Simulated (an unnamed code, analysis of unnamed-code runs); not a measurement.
# The vacancy V_O (site 2) in TiAl2O5 (Cmcm) at charge +1, part 2 of 2

Aim: the structure, spin and electronic states of V_O (site 2) in TiAl2O5 (Cmcm) with charge +1. The model is a cell of 128 host atoms with 1 O taken out.

unnamed code; plane-wave PAW DFT, PBEsol; relaxation and single points of a defect supercell at fixed charge in a uniform background.

So far: The starting structure; Relaxation, PBEsol.

## Step 3: Single point

Level of this step: plane-wave PAW DFT, PBEsol; single point of a charged defect supercell on the structure relaxed with PBEsol (unnamed code).

This run also reports how far each state near the gap is spread, and the spin density at the nuclei.

qp1_M1.point/input.yaml

```yaml
crystal:
  checkpoint: "../qp1_M1.relax_smeared.run"
  host: checkpoint
total_charge: 1
basis:
  ecutwfc: 420
  xc_grid: 2
hamiltonian:
  xc: pbesol
kpoints:
  mp_grid: { grid: [1, 1, 1] }
magnetization:
  spin_polarized: true
  initial_magnetization: 1
  spin_locking: { lock_magnetization: hard }
scf:
  occupations: { method: fermi_dirac, width: 0.01 }
  max_iter: 100
output:
  forces: true
  eigenvalues: true
  charged_corrections:
    epsilon: [4.04, 4.01, 4.42]
    static_epsilon: [10.47, 9.5, 23.16]
    defect_position: [0.546912, 0.687649, 0.433257]
  eigenstates: { localisation: true }
  populations: true
  efg: {}
  band_densities: [{ bands: [v1, v1] }, { bands: [c1, c1] }]
  write_density: true
  write_potential: true
  volumetric_format: npy
checkpoint:
  read: "../qp1_M1.relax_smeared.run"
  write: "../qp1_M1.point.run"
  compress: false
  write_wavefunctions: false
  write_every: 100000
```

Started as:

```
$ dft run input.yaml --threads 4 --pin off --max-ram 7536MiB --backend cpu --events-out ev --progress --plain --runs-dir out
```

Numbers of over 12 decimals in the logs are rounded to 6 here.

The log of the run:

```text
[...]
crystal.checkpoint: the structure is that of <dir>, a `relax` run, at its step 6: its result, under pbesol at a charge of 1 e; 127 atoms read, 0 with a starting moment; crystal.structure_sha256 for this input is
[...]
Crystal: 127 atoms, lattice volume = 1300.971 Å³
Basis set: ecut = 420 eV, 25385 PW (Γ), exchange–correlation on 200×144×144 points (8 copies of the dense FFT grid, shifted against one another)
Bands: 508, of which v1, the nominal top of the filled ones, is band 381 counted from 1 (380 counted from 0)
Symmetry: 1 space group operations
[...]
k-points: 1
[...]
Stability of the state it starts from, as read at its close in the collinear treatment: not read negative (Ritz values of 1 − χ₀K, real part plus size of imaginary part, from 1.2 to 1.3, by its mixing steps under no symmetry); [...]
Starting moments: Σ|m| = 1 μB on 127 of 127 sites; this step starts from the density that it was given
[...]
SCF iter   1: F=—  HF=-100870.697225 eV  |F-HF|=—  |Δ(HF+E_count)|=         —  Δρ=6.13e-7 (↑6.13e-7 ↓5.77e-7)  dr2=2.00e-8  dr2_m=2.51e-10  M=1.000 μB ∫|m|=1.067 μB  β_m=0.30  ethr=8.26e-12  ⟨swp⟩=4.5  Hψ=2537  notcnv=0
[...]
SCF iter   2: F=-100870.697225 eV  HF=-100870.697225 eV  |F-HF|=2.53e-9  |Δ(HF+E_count)|=  5.24e-10  Δρ=2.94e-7 (↑2.94e-7 ↓2.80e-7)  dr2=4.46e-9  dr2_m=1.51e-10  M=1.000 μB ∫|m|=1.067 μB  ethr=2.63e-12  ⟨swp⟩=6.5  Hψ=4455  notcnv=0
SCF 1 converged in 2 iterations: F = -100870.697225 eV  dr2 = 4.46e-9
[...]
SCF converged after 2 iterations
[...]
Magnetization: 1.0000 μB (381.0000 up, 380.0000 down)
Absolute magnetization: 1.0698 μB (∫|ρ↑−ρ↓|, with the PAW one-centre terms)
[...]
Per-site moments (μB) at R_I (Å): [(0.00112669, 0.754906), (0.000188273, 0.752530), (2.9780661190015464e-5, 0.756664), [... 124 left out ...]
Free energy (F): -100870.697225 eV
[...]
Internal energy: -100870.697225 eV  (E = F + TS)
E sigma→0 (E₀):  -100870.697225 eV
Fermi energy:    9.558174 (↑ 9.558787, ↓ 8.290989) eV
[...]
--- Forces (eV/Å), atoms counted from 1 ---
  atom   1  Ti     0.00166790     0.00020191     0.00059599
  atom   2  Ti     0.00036470     0.00012930    -0.00071355
  [... 51 atoms left out ...]
  atom  54  Al    -0.00138310    -0.00156071     0.00338726
  [... 2 atoms left out ...]
  atom  57  O     -0.00050015    -0.00223102    -0.00253764
  [... 3 atoms left out ...]
  atom  61  O     -0.00550934     0.00161140     0.00307556
  [... 19 atoms left out ...]
  atom  81  Ti    -0.00348649    -0.00360875    -0.00552281
  [... 3 atoms left out ...]
  atom  85  Al    -0.00136908    -0.00439411     0.00186169
  atom  86  Al    -0.00739215     0.00229721     0.00143868
  [... 2 atoms left out ...]
  atom  89  O      0.00351329     0.00240490    -0.00164298
  [... 2 atoms left out ...]
  atom  92  O      0.00635982     0.00176543     0.00085208
  [... 1 atom left out ...]
  atom  94  O      0.00297765     0.00009576    -0.00100326
  atom  95  O     -0.00015048     0.00073583    -0.00352496
  [... 32 atoms left out ...]
  max |Σ_I F_I| component: 2.44e-5 eV/Å
--- PAW observables at the nuclei: V_zz in 10²¹ V/m², potentials from the cell's mean, atoms counted from 1 ---
  [... 106 lines on atoms farther from the defect left out ...]
  atom  54  Al V_zz =    -1.960190   η = 0.9673   by run symmetry: allowed
            electrostatic potential = -1229.659955 V   contact ρ = 10037.727152 e/Å³   contact ρ_s (e/Å³): all electrons +0.521893, valence +0.532004
  [... 4 lines on atoms farther from the defect left out ...]
  atom  57  O  V_zz =    +3.136404   η = 0.9521   by run symmetry: allowed
[...]
atom  61  O  V_zz =    -3.159234   η = 0.6477   by run symmetry: allowed
[...]
atom  81  Ti V_zz =    -3.558779   η = 0.3099   by run symmetry: allowed
[...]
atom  85  Al V_zz =    +1.512017   η = 0.9241   by run symmetry: allowed
[...]
atom  86  Al V_zz =    -1.903701   η = 0.9604   by run symmetry: allowed
[...]
atom  89  O  V_zz =    +3.164042   η = 0.9360   by run symmetry: allowed
[...]
atom  92  O  V_zz =    -3.153773   η = 0.6419   by run symmetry: allowed
[...]
atom  94  O  V_zz =    +2.266855   η = 0.7071   by run symmetry: allowed
[...]
atom  95  O  V_zz =    +0.870040   η = 0.6921   by run symmetry: allowed
[...]
F Makov-Payne    = n/a  (the rows are of the electrons' constant alone; dft place-levels tells what screens the charge)
[...]
--- Band table (eV) ---
[...]
--- Löwdin populations: 127 sites ---
  site symbol       q [e]    m [muB]
     0     Ti     10.5664     0.0018
     1     Ti     10.5684     0.0004
  [... 51 atoms left out ...]
    53     Al      1.8598     0.1542
  [... 2 atoms left out ...]
    56      O      6.7835     0.0229
  [... 3 atoms left out ...]
    60      O      6.6638     0.0090
  [... 19 atoms left out ...]
    80     Ti     10.6358     0.1895
  [... 3 atoms left out ...]
    84     Al      1.7897     0.0515
    85     Al      1.8654     0.1617
  [... 2 atoms left out ...]
    88      O      6.7830     0.0236
  [... 2 atoms left out ...]
    91      O      6.6635     0.0104
  [... 1 atom left out ...]
    93      O      6.6677     0.0172
    94      O      6.6703    -0.0010
  [... 32 atoms left out ...]
  spilling = 0.006233 (of n_electrons = 761.000000)
--- Band densities, each state counted as filled ---
  window                                       electrons  max residual (eV)  cut levels
  bands: [v1, v1]                    1.000000 + 1.000000             2.4e-5           0
  bands: [c1, c1]                    1.000000 + 1.000000             3.8e-5           0
```

Wall time 44 s (4 threads of Intel Xeon Platinum 8259CL at 2.50GHz (Skylake/Cascade Lake), shared host); peak memory 3.6 GiB; 2.7 min of CPU time.

States next to the filling edge at the first k-point, on the run's own zero (eigenstates.tsv). The participation number counts the atoms that a state is spread over, of 127; bands count from 0.

```csv
spin,band,energy (eV),occupation,participation,largest share on,share
down,374,6.372,1.00,43.2,O75,0.05
down,375,6.410,1.00,41.6,O8,0.04
down,376,6.436,1.00,45.5,O11,0.04
down,377,6.492,1.00,54.1,O44,0.05
down,378,6.524,1.00,43.3,O106,0.05
down,379,6.760,1.00,61.0,O11,0.03
down,380,9.822,0.00,24.2,Ti50,0.07
down,381,9.924,0.00,21.4,Ti81,0.11
down,382,10.032,0.00,20.8,Ti82,0.11
down,383,10.040,0.00,24.9,Ti50,0.07
down,384,10.058,0.00,19.3,Ti49,0.13
up,375,6.409,1.00,41.5,O8,0.04
up,376,6.435,1.00,45.2,O11,0.04
up,377,6.490,1.00,53.3,O44,0.05
up,378,6.523,1.00,43.0,O106,0.05
up,379,6.759,1.00,60.5,O11,0.03
up,380,9.316,1.00,14.1,Ti81,0.16
up,381,9.802,0.00,24.4,Ti50,0.07
up,382,10.004,0.00,16.0,Ti50,0.14
up,383,10.015,0.00,19.8,Ti50,0.11
up,384,10.028,0.00,21.8,Ti49,0.10
up,385,10.054,0.00,16.3,Ti33,0.12
```

Under PBEsol at the zone centre alone, the highest filled state is spin up, spread over 14 of 127 atoms, and the lowest empty one, 0.49 eV above it, is spin up, spread over 24 of 127 atoms.

Löwdin populations of the atoms near the centre, and their excess over far atoms of the same element, which can also hold differences between inequivalent host sites (the log counts sites from 0):

```csv
atom,distance from the centre (Å),electrons,excess
Al86,1.98,1.865,0.091
Al54,1.98,1.860,0.085
Al85,2.16,1.790,0.015
Ti81,2.18,10.636,0.070
O57,2.35,6.784,0.070
O89,2.36,6.783,0.069
O61,2.44,6.664,-0.050
O92,2.45,6.663,-0.050
```

The largest moments in the atoms' spheres: Ti81 0.08, Ti112 0.02, Ti82 0.02, Ti49 0.02, Ti50 0.02, Ti65 0.02 μB.

Isotropic hyperfine couplings from the contact spin densities (Fermi contact term with core polarisation, no dipolar part), the largest:

```csv
atom,isotope,distance from the centre (Å),contact spin density (e/Å³),A (MHz)
Al86,27Al,1.98,0.583,100.8
Al54,27Al,1.98,0.522,90.1
O57,17O,2.35,0.316,-28.4
O89,17O,2.36,0.309,-27.8
O92,17O,2.45,0.261,-23.4
O61,17O,2.44,0.241,-21.6
O90,17O,3.97,0.217,-19.5
Al68,27Al,5.62,0.111,19.1
Al70,27Al,4.25,0.0914,15.8
O79,17O,2.85,0.126,-11.3
```

Spin density in the ac plane at fractional y = 0.688, through the centre, with atoms of Ti and Al and O within 0.45 Å of it.

Ten even steps from '0' (-0.002 e/Å³) to '9' (0.074 e/Å³), each cell a mean:
```
00000000000000000000000000000000000000000
00000000000000000000000000000000000000000
00000000000000000000000000000000000000000
00000000000000000000000000001000000000000
00000000000000012200000000013100000000000
00000000000000002320000000133100000000000
00000000000000000230000000231000000000000
00000000000000000120000000120000000000000
00000000000000000000000000000000000000000
00000000000000000000001100000000000000000
00000000000000000000122211000000000000000
00000000000000000002345543100000000000000
00000000000000000014678876300000000000000
00000000000000000026899997400000000000000
00000000000000000014789986300000000000000
00000000000000000001467653100000000000000
00000000000000001210123320021000000000000
00000000000000000210000000031000000000000
00000000000000000000000000000000000000000
00000000000000000000000000000000000000000
00000000000000000000000000000000000000000
00000000000000000000000000000000000000000
00000000000000000000000000000000000000000
00000000000000000000000000000000000000000
```
Columns run along a (14.4 Å), rows up along c (9.6 Å). Atoms in or near the plane, at fractional coordinates: Ti at (0.17, 0.75), Al at (0.16, 0.06), Al at (0.16, 0.44), O at (0.05, 0.06), O at (0.05, 0.43), Ti at (0.42, 0.75), O at (0.30, 0.07), O at (0.29, 0.44), O at (0.44, 0.26), Ti at (0.67, 0.75), O at (0.55, 0.07), O at (0.68, 0.26), Ti at (0.92, 0.75), Al at (0.91, 0.06) and more.

Electrostatic potential energy in the ac plane at fractional y = 0.688, through the centre, with atoms of Ti and Al and O within 0.45 Å of it. With pseudopotentials it is smooth inside the atoms' cores, unlike the true potential.

Ten even steps from '0' (-32 eV) to '9' (11 eV), each cell a mean:
```
99999877899999987778999999877899999987789
99999999999999999999999999999999999999999
99999999999999999899999999989999999999999
99999765689999986568999998656799999875578
99998410258999852014899986201379999731126
88786200037878730002788984000168888510014
89897200048888840003799984100268888610015
99998632479999864236899997423589999853347
99999887899999998788999999877899999987789
99999999999999999999999999999999999999999
99999988999999998889999999988999999998899
98789766689778976678999998766789778876668
61037655576102765557999998555575004755557
40017555574001665557899997555573002755557
72258755687325875568999998655687226865568
98899888899989988789999999877899889988889
99999976899999996358999999735899999997789
98899831599888994027998899402799889972269
98899843699888997458998999745899889984379
99999988899999999889999999988999999998899
97689866789757987678985798767898568976679
50028655576100675556720057555673004755557
40017556566100665656610056565572003756657
84368655578635875557863487555687448865568
```
Columns run along a (14.4 Å; values clipped at the 3rd and 97th percentile), rows up along c (9.6 Å). Atoms in or near the plane, at fractional coordinates: Ti at (0.17, 0.75), Al at (0.16, 0.06), Al at (0.16, 0.44), O at (0.05, 0.06), O at (0.05, 0.43), Ti at (0.42, 0.75), O at (0.30, 0.07), O at (0.29, 0.44), O at (0.44, 0.26), Ti at (0.67, 0.75), O at (0.55, 0.07), O at (0.68, 0.26), Ti at (0.92, 0.75), Al at (0.91, 0.06) and more.

Valence density in the ac plane at fractional y = 0.688, through the centre, with atoms of Ti and Al and O within 0.45 Å of it. It is the smooth field of the valence electrons, not physical close to the nuclei.

Values in e/Å³, 13 rows by 16 columns, each cell a mean:
```
0.2 0.2 0.2 0.2 0.2 0.2 0.2 0.2 0.2 0.2 0.2 0.2 0.2 0.2 0.2 0.2
0.1 0.1 0.3 0.2 0.1 0.1 0.2 0.2 0.1 0.1 0.3 0.2 0.1 0.1 0.3 0.2
0.5 0.5 3.7 2.3 0.4 0.4 3.6 2.3 0.4 0.4 3.7 2.2 0.4 0.4 3.8 2.2
0.6 0.6 5.2 3.2 0.7 0.6 5.1 3.3 0.5 0.5 5.3 3.1 0.7 0.5 5.2 3.1
0.1 0.1 0.4 0.3 0.1 0.1 0.4 0.3 0.1 0.1 0.4 0.3 0.1 0.1 0.4 0.3
0.1 0.1 0.2 0.2 0.2 0.1 0.2 0.2 0.1 0.1 0.3 0.2 0.1 0.1 0.2 0.2
1.9 1.2 0.2 0.3 2.2 1.2 0.2 0.2 0.1 0.1 0.2 0.2 2.0 1.5 0.2 0.2
3.9 2.4 0.2 0.3 4.0 2.0 0.2 0.1 0.1 0.1 0.1 0.3 3.5 2.6 0.2 0.3
0.5 0.4 0.4 0.4 0.5 0.3 0.7 0.5 0.1 0.1 0.7 0.5 0.4 0.4 0.4 0.3
0.1 0.2 1.8 1.1 0.1 0.2 2.1 1.5 0.1 0.2 2.3 1.2 0.1 0.2 1.8 1.1
0.3 0.2 0.8 0.5 0.3 0.3 0.6 0.5 0.3 0.3 0.6 0.4 0.3 0.3 0.7 0.5
2.8 1.8 0.2 0.3 2.9 2.0 0.2 0.3 3.0 1.8 0.2 0.3 3.2 1.8 0.2 0.3
3.1 1.9 0.2 0.3 2.7 1.9 0.2 0.3 3.0 1.8 0.2 0.3 2.9 1.6 0.2 0.3
```
Columns run along a (14.4 Å), rows up along c (9.6 Å). Atoms in or near the plane, at fractional coordinates: Ti at (0.17, 0.75), Al at (0.16, 0.06), Al at (0.16, 0.44), O at (0.05, 0.06), O at (0.05, 0.43), Ti at (0.42, 0.75), O at (0.30, 0.07), O at (0.29, 0.44), O at (0.44, 0.26), Ti at (0.67, 0.75), O at (0.55, 0.07), O at (0.68, 0.26), Ti at (0.92, 0.75), Al at (0.91, 0.06) and more.

From the caveats of place-levels on the PBEsol run of this state at the zone centre alone, each cut to its opening words:

- charge +1 (1 μB): it parts from the run at its places by a charge that spreads by about 2 Å along one vector (1.7 Å or more is wide), by the spins about the atoms, where the [...]
- charge +1 (1 μB): its only k-point is the zone centre, where a defect's energies can be off by tenths of an eV or more
- charge +1 (1 μB): flagged: stability check not made

## Step 4: Results

```json
{
  "charge": "+1",
  "total moment": "1.00 μB, locked in the input",
  "energy gained in the first finished relaxation of this state as set up": "2.01 eV, from the randomly displaced start",
  "largest displacement from the ideal sites": "0.16 Å",
  "atoms nearest to the centre": "Al 1.98, Al 1.98, Al 2.16, Ti 2.18, O 2.35, O 2.36 Å",
  "correction by place-levels, image charge and alignment (PBEsol)": "0.06 eV",
  "highest filled state at the first k-point": "spin up, spread over 14 of 127 atoms",
  "lowest empty state at the first k-point": "0.49 eV above it, spin up, spread over 24 of 127 atoms",
  "largest contact hyperfine coupling": "101 MHz (27Al, Al86)"
}
```

What this shows: At charge +1 the cell relaxes by 2.01 eV from its start (a figure that depends in part on that start) in its first finished relaxation; after the last one (PBEsol) atoms stand up to 0.16 Å from the ideal sites; at the first k-point the highest filled state is spread over 14 of 127 atoms and the lowest empty one lies 0.49 eV above it. place-levels (PBEsol) holds charge +1 at 1 μB, and puts (+1/0) at 2.75 eV above the valence top, with a gap of 3.02 eV. The energy fell by 2.007 eV from the randomly displaced start; against the sites as typed, Al85 ends farthest off, by 0.16 Å. Against a neutral run at the same places, place-levels reads the difference in charge as wide (2.01 Å where it is widest against the cell, wide from 1.67 Å); the carrier so read can be that of either run. Limits: sampling at the zone centre alone can move energies of charged and open-shell states by tenths of an eV or more in cells of this size; PBEsol makes the gap too small and tends to spread out bound carriers.

[Logs are printed without paths, hosts, clocks, repeated set-up lines and the standing remarks that a program may print on its own settings, such as how far it seeks lower states.]

[Hosts, paths, dates, database ids (printed as entryN), source tags and the programs' standing remarks are cut or masked in the printed files.]

[A defect's name tells the site on which it was built; relaxed atoms can leave that site.]

[For some hosts the program warned that the k-mesh of the response run may be too coarse for force constants and the static dielectric constant; such warnings are not shown here.]
